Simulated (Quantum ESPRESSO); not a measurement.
# SrFeO3: parallel and opposed starts, part 2 of 3

Wanted: the moments of SrFeO3 and the energy of each order that was tried.

Quantum ESPRESSO 7.5; PBE with U = 4.5 eV on Fe d (ortho-atomic projectors); plane waves with GBRV 1.5 PBE potentials, no spin-orbit coupling.

So far, absolute magnetization (μB): step 2 (run 1, typed as ferro +) 4.31.

### 3. Run 2, typed as antiferro q=(0,1/2,1/2) +−

This order needs a doubled cell of 10 atoms. The wavevector q is in fractions of the reciprocal vectors of the crystal's primitive cell, as the cells of these inputs are built from it; moments change sign between cells as cos(2π q·R).

Contents of pw.in:

```
&CONTROL
  calculation = 'scf'
  prefix = 'pwscf'
  outdir = './tmp'
  pseudo_dir = './pseudo'
  disk_io = 'nowf'
/
&SYSTEM
  ibrav = 0
  celldm(1) = 8
  nat = 10
  ntyp = 4
  ecutwfc = 40
  ecutrho = 280
  nbnd = 58
  occupations = 'smearing'
  smearing = 'fd'
  degauss = 0.00367493
  nspin = 2
  starting_magnetization(1) = 0
  starting_magnetization(2) = 0.25
  starting_magnetization(3) = -0.25
  starting_magnetization(4) = 0
/
&ELECTRONS
  conv_thr = 2d-08
  electron_maxstep = 150
  mixing_beta = 0.3
/
ATOMIC_SPECIES
Sr     87.6200 sr_pbe_v1.uspp.F.UPF
Fe1    55.8450 fe_pbe_v1.5.uspp.F.UPF
Fe2    55.8450 fe_pbe_v1.5.uspp.F.UPF
O      15.9990 o_pbe_v1.2.uspp.F.UPF
CELL_PARAMETERS alat
   0.9044261814408    0.0000000000000    0.0000000000000
   0.0000000000000    1.8088523628816    0.0000000000000
   0.0000000000000    0.9044261814408    0.9044261814408
ATOMIC_POSITIONS crystal
Sr      0.0000000000    0.0000000000    0.0000000000
Sr      0.0000000000    0.5000000000    0.0000000000
Fe1     0.5000000000    0.0000000000    0.5000000000
Fe2     0.5000000000    0.5000000000    0.5000000000
O       0.0000000000    0.0000000000    0.5000000000
O       0.0000000000    0.5000000000    0.5000000000
O       0.5000000000    0.7500000000    0.5000000000
O       0.5000000000    0.2500000000    0.5000000000
O       0.5000000000    0.2500000000    0.0000000000
O       0.5000000000    0.7500000000    0.0000000000
K_POINTS automatic
6 3 6 0 0 0
HUBBARD {ortho-atomic}
U Fe1-3d 4.5000
U Fe2-3d 4.5000
```

The run is started by

```
$ OMP_NUM_THREADS=1 mpirun -n 4 pw.x -nk 4 -in pw.in > pw.out
```

Output:

```text
[banner, memory and clock lines left out]
Program PWSCF v.7.5 starts

     Message from routine setup:
     using ibrav=0 with symmetry is DISCOURAGED, use correct ibrav instead

     bravais-lattice index     =            0
     lattice parameter (alat)  =       8.0000  a.u.
     unit-cell volume          =     757.5640 (a.u.)^3
     number of atoms/cell      =           10
     number of atomic types    =            4
     number of electrons       =        88.00
     number of Kohn-Sham states=           58
     kinetic-energy cutoff     =      40.0000  Ry
     charge density cutoff     =     280.0000  Ry
     scf convergence threshold =      2.0E-08
     mixing beta               =       0.3000
     number of iterations used =            8  plain     mixing
     Exchange-correlation= SLA  PW   PBE  PBE
                           (   1   4   3   4   0   0   0)
     Hubbard projectors: ortho-atomic
     Hubbard parameters of DFT+U (Dudarev formulation) in eV:
     U(Fe1-3d) =  4.5000
     U(Fe2-3d) =  4.5000

     Internal variables: lda_plus_u =T, lda_plus_u_kind = 0

     Internal variables: orbital_resolved =F, hub_pot_fix =F, apply_U = F

     celldm(1)=   8.000000  celldm(2)=   0.000000  celldm(3)=   0.000000
     celldm(4)=   0.000000  celldm(5)=   0.000000  celldm(6)=   0.000000

     crystal axes: (cart. coord. in units of alat)
               a(1) = (   0.904426   0.000000   0.000000 )
               a(2) = (   0.000000   1.808852   0.000000 )
               a(3) = (   0.000000   0.904426   0.904426 )

     reciprocal axes: (cart. coord. in units 2 pi/alat)
               b(1) = (  1.105673  0.000000  0.000000 )
               b(2) = (  0.000000  0.552837 -0.552837 )
               b(3) = (  0.000000  0.000000  1.105673 )

     PseudoPot. # 1 for Sr read from file:
     sr_pbe_v1.uspp.F.UPF
     Pseudo is Ultrasoft + core correction, Zval = 10.0

     PseudoPot. # 2 for Fe read from file:
     fe_pbe_v1.5.uspp.F.UPF
     Pseudo is Ultrasoft + core correction, Zval = 16.0

     PseudoPot. # 3 for Fe read from file:
     fe_pbe_v1.5.uspp.F.UPF
     Pseudo is Ultrasoft + core correction, Zval = 16.0

     PseudoPot. # 4 for O  read from file:
     o_pbe_v1.2.uspp.F.UPF
     Pseudo is Ultrasoft + core correction, Zval =  6.0

     atomic species   valence    mass     pseudopotential
     Sr               10.00    87.62000     Sr( 1.00)
     Fe1              16.00    55.84500     Fe( 1.00)
     Fe2              16.00    55.84500     Fe( 1.00)
     O                 6.00    15.99900     O ( 1.00)

     Starting magnetic structure
     atomic species   magnetization
     Sr              0.000
     Fe1             0.250
     Fe2            -0.250
     O               0.000

     16 Sym. Ops., with inversion, found ( 8 have fractional translation)

   Cartesian axes

     site n.     atom                  positions (alat units)
         1        Sr     tau(   1) = (   0.0000000   0.0000000   0.0000000  )
         2        Sr     tau(   2) = (   0.0000000   0.9044262   0.0000000  )
         3        Fe1    tau(   3) = (   0.4522131   0.4522131   0.4522131  )
         4        Fe2    tau(   4) = (   0.4522131   1.3566393   0.4522131  )
         5        O      tau(   5) = (   0.0000000   0.4522131   0.4522131  )
         6        O      tau(   6) = (   0.0000000   1.3566393   0.4522131  )
         7        O      tau(   7) = (   0.4522131   1.8088524   0.4522131  )
         8        O      tau(   8) = (   0.4522131   0.9044262   0.4522131  )
         9        O      tau(   9) = (   0.4522131   0.4522131   0.0000000  )
        10        O      tau(  10) = (   0.4522131   1.3566393   0.0000000  )

     number of k points=    24  Fermi-Dirac smearing, width (Ry)=  0.0037
                       cart. coord. in units 2pi/alat
        k(    1) = (   0.0000000   0.0000000   0.0000000), wk =   0.0092593
        k(    2) = (   0.0000000   0.0000000   0.1842789), wk =   0.0370370
        k(    3) = (   0.0000000   0.0000000   0.3685578), wk =   0.0370370
        k(    4) = (   0.0000000   0.0000000  -0.5528367), wk =   0.0092593
        k(    5) = (   0.0000000   0.1842789  -0.1842789), wk =   0.0370370
        [... 19 further k-points ...]

     Dense  grid:    59991 G-vectors     FFT dimensions: (  40,  80,  60)

     Smooth grid:    25957 G-vectors     FFT dimensions: (  30,  60,  45)

     Check: negative core charge=   -0.000023
     Generating pointlists ...
     new r_m :   0.2638 (alat units)  2.1104 (a.u.) for type    1
     new r_m :   0.1865 (alat units)  1.4923 (a.u.) for type    2
     new r_m :   0.1865 (alat units)  1.4923 (a.u.) for type    3
     new r_m :   0.1865 (alat units)  1.4923 (a.u.) for type    4

     Initial potential from superposition of free atoms

     starting charge      85.9327, renormalised to      88.0000

     negative rho (up, down):  6.589E-02 6.589E-02

     STARTING HUBBARD OCCUPATIONS:

     =================== HUBBARD OCCUPATIONS ===================
     ------------------------ ATOM    3 ------------------------
     Tr[ns(  3)] (up, down, total) =   5.00000  0.00000  5.00000
     Atomic magnetic moment for atom   3 =   5.00000
     [... lines left out ...]
     ------------------------ ATOM    4 ------------------------
     Tr[ns(  4)] (up, down, total) =   0.00000  5.00000  5.00000
     Atomic magnetic moment for atom   4 =  -5.00000
     [... lines left out ...]
     Number of occupied Hubbard levels =   10.0000

     Atomic wfc used for Hubbard projectors are orthogonalized

     Starting wfcs are   76 randomized atomic wfcs

     Self-consistent Calculation

     iteration #  1     ecut=    40.00 Ry     beta= 0.30
     Davidson diagonalization with overlap
     ethr =  1.00E-02,  avg # of iterations =  2.0

     =================== HUBBARD OCCUPATIONS ===================
     ------------------------ ATOM    3 ------------------------
     Tr[ns(  3)] (up, down, total) =   4.51264  0.45403  4.96667
     Atomic magnetic moment for atom   3 =   4.05861
     [... lines left out ...]
     ------------------------ ATOM    4 ------------------------
     Tr[ns(  4)] (up, down, total) =   0.45403  4.51263  4.96666
     Atomic magnetic moment for atom   4 =  -4.05859
     [... lines left out ...]
     Number of occupied Hubbard levels =    9.9333

     negative rho (up, down):  6.541E-02 6.541E-02

     total energy              =    -834.29316298 Ry
     estimated scf accuracy    <       2.68782539 Ry

     total magnetization       =     0.00 Bohr mag/cell
     absolute magnetization    =     8.45 Bohr mag/cell

     iteration #  2     ecut=    40.00 Ry     beta= 0.30
     Davidson diagonalization with overlap
     ethr =  3.05E-03,  avg # of iterations =  2.0

     negative rho (up, down):  6.542E-02 6.542E-02

     total energy              =    -834.66576490 Ry
     estimated scf accuracy    <       1.87584867 Ry

     total magnetization       =     0.00 Bohr mag/cell
     absolute magnetization    =     7.07 Bohr mag/cell

     [... further iterations left out ...]

     iteration # 13     ecut=    40.00 Ry     beta= 0.30
     Davidson diagonalization with overlap
     ethr =  3.24E-10,  avg # of iterations =  2.0

     negative rho (up, down):  6.709E-02 6.709E-02

     total energy              =    -834.95539990 Ry
     estimated scf accuracy    <       0.00000004 Ry

     total magnetization       =     0.00 Bohr mag/cell
     absolute magnetization    =     7.96 Bohr mag/cell

     iteration # 14     ecut=    40.00 Ry     beta= 0.30
     Davidson diagonalization with overlap
     ethr =  4.50E-11,  avg # of iterations =  1.8

     negative rho (up, down):  6.709E-02 6.709E-02

     Magnetic moment per site  (integrated on atomic sphere of radius R)
     atom   1 (R=0.264)  charge=  7.5413  magn=  0.0000
     atom   2 (R=0.264)  charge=  7.5413  magn=  0.0000
     atom   3 (R=0.187)  charge= 12.8097  magn=  3.4249
     atom   4 (R=0.187)  charge= 12.8097  magn= -3.4249
     atom   5 (R=0.187)  charge=  5.2872  magn=  0.0518
     atom   6 (R=0.187)  charge=  5.2873  magn= -0.0518
     atom   7 (R=0.187)  charge=  5.2856  magn=  0.0000
     atom   8 (R=0.187)  charge=  5.2856  magn=  0.0000
     atom   9 (R=0.187)  charge=  5.2857  magn=  0.0000
     atom  10 (R=0.187)  charge=  5.2857  magn=  0.0000

     End of self-consistent calculation

     =================== HUBBARD OCCUPATIONS ===================
     ------------------------ ATOM    3 ------------------------
     Tr[ns(  3)] (up, down, total) =   4.73375  1.01931  5.75306
     Atomic magnetic moment for atom   3 =   3.71444
     [... lines left out ...]
     ------------------------ ATOM    4 ------------------------
     Tr[ns(  4)] (up, down, total) =   1.01930  4.73375  5.75305
     Atomic magnetic moment for atom   4 =  -3.71445
     [... lines left out ...]
     Number of occupied Hubbard levels =   11.5061

     [... lines left out ...]
     the Fermi energy is    10.6243 ev

!    total energy              =    -834.95539995 Ry
     estimated scf accuracy    <       0.00000002 Ry
     smearing contrib. (-TS)   =      -0.00199062 Ry
     internal energy E=F+TS    =    -834.95340933 Ry

     The total energy is F=E-TS. E is the sum of the following terms:
     one-electron contribution =    -404.33757032 Ry
     hartree contribution      =     251.13763848 Ry
     xc contribution           =    -139.22438697 Ry
     ewald contribution        =    -542.86214591 Ry
     Hubbard energy            =       0.33305539 Ry

     total magnetization       =     0.00 Bohr mag/cell
     absolute magnetization    =     7.96 Bohr mag/cell

     convergence has been achieved in  14 iterations
```

The job ended after 29 s (4 MPI ranks of AMD EPYC 9R45, shared host; peak memory 0.87 GiB; 1.9 min of CPU time).

Spin moment in the atom's sphere by atom:

```
atom  spin moment in the atom's sphere (μB)
 Sr1                                   0.00
 Sr2                                   0.00
 Fe3                                   3.42
 Fe4                                  -3.42
  O5                                   0.05
  O6                                  -0.05
  O7                                   0.00
  O8                                   0.00
  O9                                   0.00
 O10                                   0.00
```

This step gave:

```yaml
smearing_term_ts: 0.02708 eV
magnetization: 0 μB
absolute_magnetization: 7.961 μB
final_state: antiferromagnetic
```

Spin density in the ac plane at fractional y = 0.000, with atoms of Sr and Fe and O within 0.2 Å of it.

Ten even steps from '0' (-0.2 e/Å³) to '9' (8.0 e/Å³), each cell a mean:
```
00000000000000
00000000000000
00000000000000
00000000000000
00000000000000
00000000000000
00000000000000
00000123200000
00000268510000
00000279510000
00000135300000
00000011000000
00000000000000
00000000000000
00000000000000
00000000000000
00000000000000
00000000000000
00000000000000
```
Columns run along a (3.8 Å), rows up along c (5.4 Å). Atoms in or near the plane, at fractional coordinates: Sr at (0.00, 0.00), Fe at (0.50, 0.50), O at (0.00, 0.50).

Valence density in the ac plane at fractional y = 0.000, with atoms of Sr and Fe and O within 0.2 Å of it. It is the smooth field of the valence electrons, not physical close to the nuclei.

Ten steps, logarithmic in the rise over the least value, from '_' (-2 e/Å³) to '@' (22 e/Å³), each cell a mean:
```
==****++============++++**++
****++++==============++****
++++++================++++++
++++======================++
============================
============================
++++++====++++++++++====++++
****++++++**##%%##++++++++**
####**++++##@@@@@@**++++**##
####**++++%%@@@@@@##++++**##
##**++++++**%%@@%%**++++****
++++++==++++******++==++++++
++++========++++++========++
============================
============================
++++++==================++++
****++++==============++++**
++****++============++++****
__++**++============++++**++
```
Columns run along a (3.8 Å), rows up along c (5.4 Å). Atoms in or near the plane, at fractional coordinates: Sr at (0.00, 0.00), Fe at (0.50, 0.50), O at (0.00, 0.50).

### 4. Start 3: antiferro q=(0,0,1/2) +−

This order needs a doubled cell of 10 atoms.

Contents of pw.in:

```
&CONTROL
  calculation = 'scf'
  prefix = 'pwscf'
  outdir = './tmp'
  pseudo_dir = './pseudo'
  disk_io = 'nowf'
/
&SYSTEM
  ibrav = 0
  celldm(1) = 8
  nat = 10
  ntyp = 4
  ecutwfc = 40
  ecutrho = 280
  nbnd = 58
  occupations = 'smearing'
  smearing = 'fd'
  degauss = 0.00367493
  nspin = 2
  starting_magnetization(1) = 0
  starting_magnetization(2) = 0.25
  starting_magnetization(3) = -0.25
  starting_magnetization(4) = 0
/
&ELECTRONS
  conv_thr = 2d-08
  electron_maxstep = 150
  mixing_beta = 0.3
/
ATOMIC_SPECIES
Sr     87.6200 sr_pbe_v1.uspp.F.UPF
Fe1    55.8450 fe_pbe_v1.5.uspp.F.UPF
Fe2    55.8450 fe_pbe_v1.5.uspp.F.UPF
O      15.9990 o_pbe_v1.2.uspp.F.UPF
CELL_PARAMETERS alat
   0.9044261814408    0.0000000000000    0.0000000000000
   0.0000000000000    0.9044261814408    0.0000000000000
   0.0000000000000    0.0000000000000    1.8088523628816
ATOMIC_POSITIONS crystal
Sr      0.0000000000    0.0000000000    0.0000000000
Sr      0.0000000000    0.0000000000    0.5000000000
Fe1     0.5000000000    0.5000000000    0.2500000000
Fe2     0.5000000000    0.5000000000    0.7500000000
O       0.0000000000    0.5000000000    0.2500000000
O       0.0000000000    0.5000000000    0.7500000000
O       0.5000000000    0.0000000000    0.2500000000
O       0.5000000000    0.0000000000    0.7500000000
O       0.5000000000    0.5000000000    0.0000000000
O       0.5000000000    0.5000000000    0.5000000000
K_POINTS automatic
6 6 3 0 0 0
HUBBARD {ortho-atomic}
U Fe1-3d 4.5000
U Fe2-3d 4.5000
```

Output:

```text
     [... lines left out ...]
Program PWSCF v.7.5 starts
     [... lines left out ...]
     number of atoms/cell      =           10
     [... lines left out ...]
     number of electrons       =        88.00
     number of Kohn-Sham states=           58
     kinetic-energy cutoff     =      40.0000  Ry
     charge density cutoff     =     280.0000  Ry
     scf convergence threshold =      2.0E-08
     [... lines left out ...]
     16 Sym. Ops., with inversion, found ( 8 have fractional translation)
     [... lines left out ...]
     number of k points=    20  Fermi-Dirac smearing, width (Ry)=  0.0037
     [... lines left out ...]
     iteration # 14     ecut=    40.00 Ry     beta= 0.30
     [... lines left out ...]
     Magnetic moment per site  (integrated on atomic sphere of radius R)
     atom   1 (R=0.264)  charge=  7.5413  magn= -0.0000
     atom   2 (R=0.264)  charge=  7.5413  magn= -0.0000
     atom   3 (R=0.187)  charge= 12.7983  magn=  3.4525
     atom   4 (R=0.187)  charge= 12.7983  magn= -3.4526
     atom   5 (R=0.187)  charge=  5.2894  magn=  0.0564
     atom   6 (R=0.187)  charge=  5.2894  magn= -0.0564
     atom   7 (R=0.187)  charge=  5.2894  magn=  0.0564
     atom   8 (R=0.187)  charge=  5.2894  magn= -0.0564
     atom   9 (R=0.187)  charge=  5.2868  magn=  0.0000
     atom  10 (R=0.187)  charge=  5.2868  magn=  0.0000
     [... lines left out ...]
     Tr[ns(  3)] (up, down, total) =   4.73835  0.99828  5.73663
     [... lines left out ...]
     Tr[ns(  4)] (up, down, total) =   0.99828  4.73835  5.73663
     [... lines left out ...]
     the Fermi energy is    10.6747 ev
!    total energy              =    -834.97077092 Ry
     estimated scf accuracy    <       0.00000001 Ry
     smearing contrib. (-TS)   =      -0.00133081 Ry
     [... lines left out ...]
     total magnetization       =     0.00 Bohr mag/cell
     absolute magnetization    =     8.26 Bohr mag/cell
     convergence has been achieved in  14 iterations
```

Wall time 22 s (4 MPI ranks); peak memory 0.83 GiB.

Spin moment in the atom's sphere by atom:

```
atom  spin moment in the atom's sphere (μB)
 Sr1                                   0.00
 Sr2                                   0.00
 Fe3                                   3.45
 Fe4                                  -3.45
  O5                                   0.06
  O6                                  -0.06
  O7                                   0.06
  O8                                  -0.06
  O9                                   0.00
 O10                                   0.00
```

Read from the output:

```yaml
smearing_term_ts: 0.01811 eV
magnetization: 0 μB
absolute_magnetization: 8.255 μB
final_state: antiferromagnetic
```

(Continued in part 3 of 3.)

[Logs and program files are shortened in this print: banners, set-up blocks, solver, clock and traceback lines can be left out without a mark of their own.]

[Logs are printed without paths, hosts, clocks, repeated set-up lines and the standing remarks that a program may print on its own settings, such as how far it seeks lower states.]

[Hosts, paths, dates, database ids (printed as entryN), source tags and the programs' standing remarks are cut or masked in the printed files.]

[Where a cell is said to come from a database of computed structures, the database is the Materials Project.]
